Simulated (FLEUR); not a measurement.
# FeAgO2: parallel and opposed starts, part 2 of 2

Does FeAgO2 prefer parallel or opposed moments?

FLEUR MaX-R8.1; PBEsol; all-electron FLAPW, Dirac cores, scalar-relativistic bands.

So far. Step 2 (Start 1: ferro +): After 34 cycles the largest moment stands at 3.76 μB. Step 4 (Run 3 (antiferro q=(0,0,1/2) +-)): It lies 115 meV a seeded atom under the first start, and its largest moment is 3.74 μB against 3.76 μB.

### 5. Start 4: no spin polarisation

Without spin polarisation no moment can form, so the difference from the other runs is what forming moments gains.

The k list default-1 (kpts.xml, not shown) is a Γ-centred 8×8×8 mesh.

inp.xml reads:

```
<?xml version="1.0" encoding="UTF-8" standalone="no"?>
<fleurInput fleurInputVersion="0.39">
   <comment>
      FeAgO2
   </comment>
   <calculationSetup>
      <cutoffs Kmax="4.4" Gmax="13.2" GmaxXC="13.2" numbands="0"/>
      <scfLoop itmax="130" minDistance="0.00002" maxIterBroyd="15" imix="Anderson" alpha="0.05" precondParam="0.0" spinf="2.0" sdNocoIR="T"/>
      <coreElectrons ctail="T" frcor="F" kcrel="0" coretail_lmax="0"/>
      <xcFunctional name="PBEs" relativisticCorrections="F"/>
      <magnetism jspins="1"/>
      <soc l_soc="F" theta="0.0" phi="0.0" spav="F"/>
      <expertModes spex="0" secvar="F"/>
      <geometryOptimization l_f="F" forcealpha="1.0" forcemix="BFGS" epsdisp="0.00001" epsforce="0.00001"/>
      <ldaU l_linMix="F" mixParam="0.05" spinf="1.0"/>
   </calculationSetup>
   <cell>
      <bzIntegration valenceElectrons="45.0" mode="hist" fermiSmearingEnergy="0.00293995">
         <kPointListSelection listName="default-1"/>
         <xi:include xmlns:xi="http://www.w3.org/2001/XInclude" href="kpts.xml"> </xi:include>
      </bzIntegration>
      <xi:include xmlns:xi="http://www.w3.org/2001/XInclude" href="sym.xml"> </xi:include>
      <bulkLattice scale="1.0">
         <bravaisMatrix>
            <row-1>    2.8715333326170325     1.6578805425142364    11.7100028855009892</row-1>
            <row-2>   -2.8715333326170325     1.6578805425142364    11.7100028855009892</row-2>
            <row-3>    0.0000000000000000    -3.3157610851985480    11.7100028854820923</row-3>
         </bravaisMatrix>
      </bulkLattice>
   </cell>
   <atomSpecies>
      <species name="Iron (Fe)" element="Fe" atomicNumber="26">
         <mtSphere radius="2.4" gridPoints="793" logIncrement="0.015"/>
         <atomicCutoffs lmax="10" lnonsphr="8"/>
         <electronConfig flipSpins="F">
            <coreConfig>(1s1/2) (2s1/2) (2p1/2) (2p3/2)</coreConfig>
            <valenceConfig>(3s1/2) (3p1/2) (3p3/2) (4s1/2) (3d3/2) (3d5/2)</valenceConfig>
            <stateOccupation state="(3d3/2)" spinUp="1.200000" spinDown="1.200000"/>
            <stateOccupation state="(3d5/2)" spinUp="1.800000" spinDown="1.800000"/>
         </electronConfig>
         <energyParameters s="4" p="4" d="3" f="4"/>
         <lo type="SCLO" l="0" n="3" eDeriv="0"/>
         <lo type="SCLO" l="1" n="3" eDeriv="0"/>
      </species>
      <species name="Silver (Ag)" element="Ag" atomicNumber="47">
         <mtSphere radius="2.45" gridPoints="811" logIncrement="0.016"/>
         <atomicCutoffs lmax="10" lnonsphr="8"/>
         <electronConfig flipSpins="F">
            <coreConfig>(1s1/2) (2s1/2) (2p1/2) (2p3/2) (3s1/2) (3p1/2) (3p3/2) (4s1/2) (3d3/2) (3d5/2)</coreConfig>
            <valenceConfig>(4p1/2) (4p3/2) (5s1/2) (4d3/2) (4d5/2)</valenceConfig>
            <stateOccupation state="(5s1/2)" spinUp="0.500000" spinDown="0.500000"/>
         </electronConfig>
         <energyParameters s="5" p="5" d="4" f="4"/>
         <lo type="SCLO" l="1" n="4" eDeriv="0"/>
      </species>
      <species name="Oxygen (O)" element="O" atomicNumber="8">
         <mtSphere radius="1.35" gridPoints="447" logIncrement="0.023"/>
         <atomicCutoffs lmax="6" lnonsphr="4"/>
         <electronConfig flipSpins="F">
            <coreConfig>(1s1/2)</coreConfig>
            <valenceConfig>(2s1/2) (2p1/2) (2p3/2)</valenceConfig>
            <stateOccupation state="(2p1/2)" spinUp="0.666667" spinDown="0.666667"/>
            <stateOccupation state="(2p3/2)" spinUp="1.333333" spinDown="1.333333"/>
         </electronConfig>
         <energyParameters s="2" p="2" d="3" f="4"/>
      </species>
   </atomSpecies>
   <atomGroups>
      <atomGroup species="Iron (Fe)">
         <relPos label="                   1">1.000/2.000 1.000/2.000 1.000/2.000</relPos>
         <force calculate="T" relaxXYZ="TTT"/>
      </atomGroup>
      <atomGroup species="Silver (Ag)">
         <relPos label="                   2">.0000000000 .0000000000 .0000000000</relPos>
         <force calculate="T" relaxXYZ="TTT"/>
      </atomGroup>
      <atomGroup species="Oxygen (O)">
         <relPos label="                   3">.1112000000 .1112000000 .1112000000</relPos>
         <relPos label="                   4">-.1112000000 -.1112000000 -.1112000000</relPos>
         <force calculate="T" relaxXYZ="TTT"/>
      </atomGroup>
   </atomGroups>
   <output dos="F" band="F" slice="F">
      <bandDOS minEnergy="-.5*Htr" maxEnergy="0.5*Htr" sigma="0.015" storeEVData="T"/>
      <plotting iplot="0" polar="F">
         <plot TwoD="T" vec1="  1.0  0.0  0.0" vec2="  0.0  1.0  0.0" vec3="  0.0  0.0  1.0" zero="  0.0  0.0  0.0" file="plot"/>
      </plotting>
      <moessbauerParams electricFieldGradient="F" isomerShift="F" coreHyperfine="F" valenceHyperfine="F"/>
   </output>
</fleurInput>
```

crystal.txt reads:

```
FeAgO2
&input film=F cartesian=F /
1.51954999999  0.87731260151  6.19666666670
-1.51954999999  0.87731260151  6.19666666670
0.00000000000  -1.75462520311  6.19666666669
1.8897261246
1.0 1.0 1.0

4
26 0.50000000000  0.50000000000  0.50000000000
47 0.00000000000  0.00000000000  0.00000000000
8 0.11120000000  0.11120000000  0.11120000000
8 0.88880000000  0.88880000000  0.88880000000

&kpt div1=8 div2=8 div3=8 gamma=T /
```

Launch:

```
$ OMP_NUM_THREADS=1 inpgen -f crystal.txt > inpgen.log  # inp.xml is then edited as shown
$ OMP_NUM_THREADS=1 mpirun -n 4 fleur_MPI > fleur.log
```

It took 47 s on 4 MPI ranks of Intel Xeon 6975P-C (Granite Rapids), shared host; peak memory 0.33 GiB; 3.1 min of CPU time.

Read from the output:

* free energy: -183306.5560 eV
* program's band gap on this mesh (in a metal only a level spacing): 0.002451 eV
* final state: non-magnetic (no spin polarisation)

It lies 347 meV a seeded atom over the first start.

### 6. The states side by side

Free energies are divided by the number of seeded atoms, so that cells of unlike size compare. Wavevectors q in the names are fractions of the primitive cell's reciprocal vectors.

Orders:

```
                   start        final state  typed order kept  energy over the lowest (meV a seeded atom)  largest sphere moment (μB)  net moment (μB a primitive cell)  mesh matched  CPU time (s)
                 ferro +      ferromagnetic               yes                                       115.1                       3.758                             4.398           yes         435.3
antiferro q=(0,0,1/2) +-  antiferromagnetic               yes                                           0                       3.741                                 0           yes          2282
    no spin polarisation       non-magnetic                 -                                       461.8                           0                                 0           yes         188.4
```

### 7. What came out

```json
{"lowest state found": "antiferromagnetic (typed antiferro q=(0,0,1/2) +-)", "largest site spin moment": "3.74 μB", "next finished state": "ferromagnetic, 115 meV a seeded atom higher", "energy gained by spin polarisation": "462 meV a seeded atom"}
```

The lowest state found is antiferromagnetic, reached from the start antiferro q=(0,0,1/2) +-, with moments up to 3.74 μB. The next finished state costs 115 meV a seeded atom. Forming the largest moments gains far more than ordering them, so they should outlast the ordering temperature. 1 start gave no converged result and is missing from the ranking; where cut off, the energy had nearly settled 103 meV a seeded atom over the lowest. Only 4 starts were tried; other patterns of signs, canted and longer-period orders were not.

[Logs and program files are shortened in this print: banners, set-up blocks, solver, clock and traceback lines can be left out without a mark of their own.]

[Logs are printed without paths, hosts, clocks, repeated set-up lines and the standing remarks that a program may print on its own settings, such as how far it seeks lower states.]

[Hosts, paths, dates, database ids (printed as entryN), source tags and the programs' standing remarks are cut or masked in the printed files.]

[Where a cell is said to come from a database of computed structures, the database is the Materials Project.]
